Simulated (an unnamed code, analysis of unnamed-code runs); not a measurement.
# P_i (6-fold void) in BP (F-43m), charge 0, part 2 of 2

How does the lattice of BP (F-43m) respond to P_i (6-fold void) at charge 0, and which states lie at the filling edge? The model is a cell of 54 host atoms with 1 P put in.

unnamed code; plane-wave PAW DFT, PBE; relaxation and single points of a defect supercell.

So far. Step 2 (Relaxing the atoms, PBE): Among the atoms that came to bonding distance: P50–P8 2.41 Å (from 3.22).

## (3) Levels and charges at this geometry

Level of this step: plane-wave PAW DFT, PBE; single point of a neutral defect supercell on the structure relaxed with PBE; PAW set soft_1 (unnamed code).

Defect states can disperse in a cell of this size, so the energy is taken again at a 2×2×2 shifted mesh, on the relaxed structure. This run also reports how far each state near the gap is spread, and the spin density at the nuclei.

The sampling is now a 2×2×2 shifted mesh.

Input file q0_M1.point/input.yaml:

```yaml
crystal:
  checkpoint: "../q0_M1.relax_smeared.run"
  host: checkpoint
basis:
  ecutwfc: 420
  xc_grid: 2
hamiltonian:
  xc: pbe
  pseudopotentials: { kind: paw, paw: { folder: soft_1 } }
kpoints:
  mp_grid: { grid: [2, 2, 2], shift: [0.5, 0.5, 0.5] }
magnetization:
  spin_polarized: true
  initial_magnetization: 1
  spin_locking: { lock_magnetization: hard }
scf:
  occupations: { method: fermi_dirac, width: 0.01 }
  max_iter: 100
output:
  forces: true
  eigenvalues: true
  charged_corrections:
    epsilon: 9.31
    static_epsilon: 9.42
    defect_position: [0.791667, 0.125, 0.291667]
  eigenstates: { localisation: true }
  populations: true
  efg: {}
  band_densities: [{ bands: [v1, v1] }, { bands: [c1, c1] }]
  write_density: true
  write_potential: true
  volumetric_format: npy
  elf: true
checkpoint:
  read: "../q0_M1.relax_smeared.run"
  write: "../q0_M1.point.run"
  compress: false
  write_wavefunctions: false
  write_every: 100000
```

The run is started by

```sh
$ dft run input.yaml --threads 4 --pin off --max-ram 7536MiB --backend cpu --events-out ev --progress --plain --runs-dir out
```

Numbers of over 12 decimals in the logs are rounded to 6 here.

The program printed:

```text
[...]
crystal.checkpoint: the structure is that of <dir>, a `relax` run, at its step 23: its result, under pbe at a charge of 0 e; 55 atoms read, 0 with a starting moment; crystal.structure_sha256 for this input is
[...]
Crystal: 55 atoms, lattice volume = 635.029 Å³
Basis set: ecut = 420 eV, 12339 PW (Γ), exchange–correlation on 144×144×144 points (8 copies of the dense FFT grid, shifted against one another)
Bands: 166, of which v1, the nominal top of the filled ones, is band 111 counted from 1 (110 counted from 0)
Symmetry: 1 space group operations
[...]
k-points: 4 of 8 (time reversal used)
[...]
Starting moments: Σ|m| = 1 μB on 55 of 55 sites; this step starts from the density that it was given
[...]
SCF iter   1: F=—  HF=-25383.942278 eV  |F-HF|=—  |Δ(HF+E_count)|=         —  Δρ=4.55e-3 (↑3.57e-3 ↓4.55e-3)  dr2=4.78e-1  dr2_m=3.00e-2  M=1.000 μB ∫|m|=1.050 μB  β_m=0.30  ethr=2.23e-4  ⟨swp⟩=6.2  Hψ=9284  notcnv=0
[...]
spin=Collinear: Kerker preconditioning applied to the charge; magnetization (m = ρ↑ − ρ↓) channel mixes plain (no charge-response kernel on spin).
SCF iter   2: F=—  HF=-25383.911838 eV  |F-HF|=—  |Δ(HF+E_count)|=   3.04e-2  Δρ=3.44e-3 (↑2.71e-3 ↓3.44e-3)  dr2=2.94e-1  dr2_m=1.72e-2  M=1.000 μB ∫|m|=1.043 μB  β_m=0.65  ethr=2.16e-4  ⟨swp⟩=1.9  Hψ=1336  notcnv=0
[...]
SCF iter  10: F=-25383.873713 eV  HF=-25383.873713 eV  |F-HF|=2.22e-10  |Δ(HF+E_count)|=   1.07e-9  Δρ=1.36e-7 (↑1.17e-7 ↓1.36e-7)  dr2=7.82e-10  dr2_m=2.07e-11  M=1.000 μB ∫|m|=1.030 μB  ethr=5.38e-12  ⟨swp⟩=8.6  Hψ=6290  notcnv=0
SCF 1 converged in 10 iterations: F = -25383.873713 eV  dr2 = 7.82e-10
[...]
SCF converged after 10 iterations
Stability checked in part: among states of this total moment the steps that led to this state did not find it unstable. No probe was made; neither looks for a lower state of another moment (fixed_total_moment; see scf.lower_state_search)
Magnetization: 1.0000 μB (111.0000 up, 110.0000 down)
Absolute magnetization: 1.0306 μB (∫|ρ↑−ρ↓|, with the PAW one-centre terms)
[...]
Per-site moments (μB) at R_I (Å): [(0.040239, 0.780396), (-0.000275731, 0.805857), (0.031327, 0.779253), [... 52 left out ...]
Free energy (F): -25383.873713 eV
[...]
Internal energy: -25383.869738 eV  (E = F + TS)
E sigma→0 (E₀):  -25383.871726 eV
Entropy (-TS):   -0.003975 eV (-0.072 meV/atom)
Fermi energy:    9.691345 (↑ 10.327018, ↓ 9.601351) eV
[...]
--- Forces (eV/Å), atoms counted from 1 ---
  atom   1  B      0.14422140    -0.12492347     0.03286036
  atom   2  P     -0.11993126    -0.27530372     0.14610576
  atom   3  B      0.12537435     0.28304670     0.10207900
  [... 3 atoms left out ...]
  atom   7  B      0.04363697     0.03161547    -0.07523005
  [... 12 atoms left out ...]
  atom  20  P      0.19595940    -0.60378221     0.24943204
  [... 17 atoms left out ...]
  atom  38  P      0.05158006     0.06311406     0.52236533
  atom  39  B     -0.31259081     0.10508851    -0.51441110
  [... 2 atoms left out ...]
  atom  42  P     -0.21766307    -0.63554175     0.77254246
  atom  43  B      0.02233455     0.05694562    -0.13356674
  [... 1 atom left out ...]
  atom  45  B      0.25733447     0.06086906    -0.11375144
  [... 4 atoms left out ...]
  atom  50  P      0.46064327    -0.19223988    -0.49178451
  [... 4 atoms left out ...]
  atom  55  P     -0.61667133     0.14087292    -0.40003755
  max |Σ_I F_I| component: 3.23e-6 eV/Å
--- PAW observables at the nuclei: V_zz in 10²¹ V/m², potentials from the cell's mean, atoms counted from 1 ---
  [... 4 lines on atoms farther from the defect left out ...]
  atom   3  B  V_zz =    -0.479582   η = 0.6748   by run symmetry: allowed
            electrostatic potential = -326.597430 V   contact ρ = 486.753774 e/Å³   contact ρ_s (e/Å³): all electrons +0.139731, valence +0.155910
  [... 6 lines on atoms farther from the defect left out ...]
  atom   7  B  V_zz =    -0.145408   η = 0.9222   by run symmetry: allowed
[...]
atom  20  P  V_zz =    -1.729322   η = 0.2804   by run symmetry: allowed
[...]
atom  38  P  V_zz =    +1.326565   η = 0.7275   by run symmetry: allowed
[...]
atom  39  B  V_zz =    +0.255977   η = 0.1038   by run symmetry: allowed
[...]
atom  42  P  V_zz =    +1.674832   η = 0.2600   by run symmetry: allowed
[...]
atom  43  B  V_zz =    -0.090493   η = 0.5462   by run symmetry: allowed
[...]
atom  45  B  V_zz =    +0.175064   η = 0.6657   by run symmetry: allowed
[...]
atom  50  P  V_zz =    -3.433166   η = 0.7891   by run symmetry: allowed
[...]
atom  55  P  V_zz =    -3.554577   η = 0.3991   by run symmetry: allowed
[...]
--- Band table (eV; the first three rows and the last of 8) ---
[...]
[... further k-points left out ...]
--- Löwdin populations: 55 sites ---
  site symbol       q [e]    m [muB]
     0      B      3.6389     0.0630
     1      P      4.3008    -0.0017
     2      B      3.6397     0.0468
  [... 3 atoms left out ...]
     6      B      3.6318     0.0034
  [... 12 atoms left out ...]
    19      P      4.2572     0.0044
  [... 17 atoms left out ...]
    37      P      4.2519     0.0069
    38      B      3.6735     0.0373
  [... 2 atoms left out ...]
    41      P      4.3388     0.0013
    42      B      3.6307     0.0071
  [... 1 atom left out ...]
    44      B      3.6377     0.0050
  [... 4 atoms left out ...]
    49      P      4.5581     0.2162
  [... 4 atoms left out ...]
    54      P      4.5355     0.2525
  spilling = 0.008904 (of n_electrons = 221.000000)
--- Band densities, each state counted as filled ---
  window                                       electrons  max residual (eV)  cut levels
  bands: [v1, v1]                    1.000000 + 1.000000             2.7e-4           0
  bands: [c1, c1]                    1.000000 + 1.000000             3.5e-4           0
```

The job ended after 2.4 min (4 threads of Arm Neoverse N1, shared host; peak memory 2.4 GiB; 9.2 min of CPU time).

Under PBE at a 2×2×2 shifted mesh the largest force component on this structure is 0.77 eV/Å, so it isn't at rest in these settings.

From eigenstates.tsv, first k-point; energies on the run's zero. The participation number counts the atoms that a state is spread over, of 55; bands count from 0.

```csv
spin,band,energy (eV),occupation,participation,largest share on,share
down,105,8.377,1.00,52.3,P14,0.03
down,106,8.610,1.00,19.7,P50,0.15
down,107,8.941,1.00,24.7,P55,0.16
down,108,9.120,1.00,53.2,B27,0.03
down,109,9.411,1.00,28.8,P55,0.12
down,110,9.604,0.45,12.0,P50,0.23
down,111,10.903,0.00,47.3,P50,0.05
down,112,11.087,0.00,50.6,P30,0.03
down,113,11.152,0.00,51.5,P46,0.03
down,114,11.319,0.00,51.4,P2,0.03
down,115,11.412,0.00,45.6,P24,0.03
up,105,8.352,1.00,51.9,P18,0.03
up,106,8.511,1.00,20.2,P50,0.15
up,107,8.794,1.00,17.5,P55,0.21
up,108,9.091,1.00,53.3,B27,0.03
up,109,9.311,1.00,37.5,P55,0.09
up,110,9.422,1.00,14.4,P50,0.20
up,111,10.873,0.00,46.3,P50,0.05
up,112,11.067,0.00,50.4,B1,0.03
up,113,11.133,0.00,51.4,P46,0.03
up,114,11.300,0.00,51.5,P2,0.03
up,115,11.400,0.00,46.1,P24,0.03
```

Löwdin populations of the atoms near the centre, and their excess over far atoms of the same element, which can also hold differences between inequivalent host sites (the log counts sites from 0):

```csv
atom,distance from the centre (Å),electrons,excess
P55,0.79,4.536,0.244
B3,1.91,3.640,0.007
B39,1.94,3.674,0.040
B45,1.97,3.638,0.005
P20,1.98,4.257,-0.034
P38,2.02,4.252,-0.039
P50,2.78,4.558,0.267
P42,2.83,4.339,0.047
```

The largest moments in the atoms' spheres: P55 0.08, P50 0.07, B1 0.04, B3 0.03, B27 0.03, B39 0.02 μB.

Contact couplings A = (2/3) μ0 ge μB gN μN ρs / (2S h), for each element's most abundant magnetic isotope:

```csv
atom,isotope,distance from the centre (Å),contact spin density (e/Å³),A (MHz)
P55,31P,0.79,1.09,293.3
P50,31P,2.78,1.07,287.3
P42,31P,2.83,0.345,92.7
P14,31P,3.61,0.242,65.0
B1,11B,3.25,0.153,32.5
P52,31P,3.00,0.115,30.8
B3,11B,1.91,0.140,29.7
P54,31P,4.44,0.0901,24.2
B11,11B,4.89,0.0724,15.4
P18,31P,4.48,0.0460,12.3
```

Spin density in the ab plane at fractional z = 0.292, through the centre, with atoms of P and B within 0.45 Å of it.

Ten even steps from '_' (-0.09 × 1e-2 e/Å³) to '@' (2.58 × 1e-2 e/Å³), each cell a mean:
```
======--::____::====..____________..::--::..::++**++==
____....::..__..::::::____________........__..::==--..
..::..______________..________________________..::::__
::++++::____....________________________________......
::**%%++::____....______________________________....::
----++==::____....________________________________..--
==::......____......________________....__________..--
--==::________......__________________..______..::::::
..==**==--........______________________..____..----::
..::==**++--....________________________________..--::
____..::::..________________________________________..
____________..--::____________________________________
____________::**++::______________________________....
..________..--##%%--________________________________..
....________::++##--..________________________________
..__________..::::::--==--..________..........__......
....______________::++##**==..__..............__....::
....______________..--====--..__....________________..
____________________......____..::..____________..____
____________________________..--==..____....______..__
____________________________..--++--____--==::____....
..__________________________..::++==....--==::____::--
**--..______..::..____________..::====--------====**%%
@@**--::____..--==::______________::======--==##%%##@@
```
Columns run along a (9.6 Å), rows up along b (9.6 Å). Atoms in or near the plane, at fractional coordinates: P at (0.25, 0.25), P at (0.25, 0.58), B at (0.00, 0.34), P at (0.24, 0.92), B at (0.01, 0.65), P at (0.57, 0.26), B at (0.33, 0.00), P at (0.58, 0.59), B at (0.33, 0.34), P at (0.58, 0.92), B at (0.33, 0.67), P at (0.91, 0.27), B at (0.64, 0.02), P at (0.91, 0.58) and more.

Valence density in the ab plane at fractional z = 0.292, through the centre, with atoms of P and B within 0.45 Å of it. It is the smooth field of the valence electrons, not physical close to the nuclei.

Ten even steps from '0' (0.56 × 1e-1 e/Å³) to '9' (9.31 × 1e-1 e/Å³), each cell a mean:
```
446886788778987798655676775
323685477545786378532235664
322355456422356456420012455
432125887310024787410000245
642113698410002588520000146
863211368631001368631000147
985322357753222357763211247
887544567677655677677544567
878886788778886798778886799
766897578645785378645786489
543467457522356456422356457
521135787520124787410125788
520002699620002588520002599
741001379741001368631001369
764222357764322357764323467
777654577788765677677666788
777886798778996798667896699
644686478645785377544685258
422356456522356456422246567
520025787420125897432234799
620002588520012698544554589
742001368631001478777667777
664322357753222467789626987
667655567677655677789943786
```
Columns run along a (9.6 Å), rows up along b (9.6 Å). Atoms in or near the plane, at fractional coordinates: P at (0.25, 0.25), P at (0.25, 0.58), B at (0.00, 0.34), P at (0.24, 0.92), B at (0.01, 0.65), P at (0.57, 0.26), B at (0.33, 0.00), P at (0.58, 0.59), B at (0.33, 0.34), P at (0.58, 0.92), B at (0.33, 0.67), P at (0.91, 0.27), B at (0.64, 0.02), P at (0.91, 0.58) and more.

ELF of down spins in the ab plane at fractional z = 0.292, through the centre, with atoms of P and B within 0.45 Å of it. It is the smooth field of the valence electrons, not physical close to the nuclei.

Values, 13 rows by 16 columns, each cell a mean:
```
0.43 0.74 0.85 0.43 0.84 0.74 0.66 0.92 0.59 0.63 0.87 0.65 0.70 0.61 0.63 0.64
0.52 0.35 0.55 0.42 0.55 0.70 0.41 0.53 0.59 0.40 0.70 0.53 0.19 0.24 0.54 0.68
0.71 0.47 0.23 0.62 0.91 0.77 0.27 0.09 0.39 0.83 0.90 0.55 0.11 0.08 0.46 0.78
0.72 0.56 0.29 0.44 0.62 0.46 0.57 0.49 0.48 0.67 0.51 0.51 0.53 0.39 0.55 0.68
0.33 0.63 0.76 0.64 0.88 0.57 0.67 0.91 0.64 0.81 0.75 0.50 0.89 0.79 0.70 0.82
0.75 0.64 0.84 0.39 0.44 0.78 0.54 0.70 0.50 0.29 0.75 0.58 0.63 0.72 0.22 0.67
0.63 0.23 0.31 0.63 0.79 0.75 0.32 0.15 0.52 0.84 0.83 0.43 0.12 0.37 0.76 0.85
0.62 0.42 0.22 0.42 0.71 0.71 0.53 0.29 0.36 0.67 0.68 0.57 0.38 0.33 0.60 0.71
0.36 0.77 0.80 0.70 0.80 0.39 0.65 0.85 0.66 0.84 0.58 0.46 0.88 0.73 0.74 0.80
0.71 0.66 0.86 0.33 0.60 0.82 0.63 0.82 0.39 0.39 0.80 0.57 0.69 0.70 0.15 0.65
0.62 0.21 0.40 0.62 0.66 0.71 0.33 0.29 0.63 0.70 0.65 0.40 0.36 0.43 0.61 0.79
0.71 0.35 0.14 0.48 0.84 0.81 0.40 0.13 0.40 0.76 0.70 0.64 0.60 0.60 0.71 0.73
0.42 0.78 0.65 0.63 0.68 0.31 0.57 0.66 0.62 0.76 0.45 0.68 0.76 0.15 0.62 0.69
```
Columns run along a (9.6 Å), rows up along b (9.6 Å). Atoms in or near the plane, at fractional coordinates: P at (0.25, 0.25), P at (0.25, 0.58), B at (0.00, 0.34), P at (0.24, 0.92), B at (0.01, 0.65), P at (0.57, 0.26), B at (0.33, 0.00), P at (0.58, 0.59), B at (0.33, 0.34), P at (0.58, 0.92), B at (0.33, 0.67), P at (0.91, 0.27), B at (0.64, 0.02), P at (0.91, 0.58) and more.

From the caveats of place-levels on the PBE run of this state at a 2×2×2 shifted mesh, each cut to its opening words:

- charge 0 (1 μB): its sublattices stand up to 0.0066 Å off the host's, which by the two runs' forces adds about +0.03 eV to its energy against the host's, and moves the band [...]
- charge 0 (1 μB): its moments are held at its close (magnetization.spin_locking), by a field of 0.089 eV a Bohr magneton, and its energy and levels are of the state that this [...]

## (4) Outcome

* charge: 0
* total moment: 1.00 μB, locked in the input
* energy gained in the first finished relaxation of this state as set up: 5.71 eV, from the start as set up
* largest displacement from the places given at the start: 1.05 Å
* neighbours of P55: B 1.84, B 1.89, P 2.02, P 2.43, P 2.51, B 2.64, P 2.69 Å
* states at the filling edge: filled in part

What this shows: At charge 0 the cell relaxes by 5.71 eV from its start (a figure that depends in part on that start) in its first finished relaxation; after the last one (PBE) atoms stand up to 1.05 Å from the places given at the start. place-levels (PBE) holds charge 0 at 1 μB, and puts (0/−1) at 0.69 eV above the valence top, with a gap of 1.25 eV. The energy fell by 5.706 eV from the randomly displaced start; against the sites as typed, P50 ends farthest off, by 1.05 Å, once the mean shift is taken out. P55 ends 0.79 Å from where it was put, so the defect's name tells the start alone. Under PBE at a 2×2×2 shifted mesh, some levels at the filling edge are filled in part, under a smearing of 0.01 eV. Limits: PBE makes the gap too small and tends to spread out bound carriers; force components of up to 0.77 eV/Å remain in a run at the final settings.

[Logs are printed without paths, hosts, clocks, repeated set-up lines and the standing remarks that a program may print on its own settings, such as how far it seeks lower states.]

[Hosts, paths, dates, database ids (printed as entryN), source tags and the programs' standing remarks are cut or masked in the printed files.]

[A defect's name tells the site on which it was built; relaxed atoms can leave that site.]

[For some hosts the program warned that the k-mesh of the response run may be too coarse for force constants and the static dielectric constant; such warnings are not shown here.]
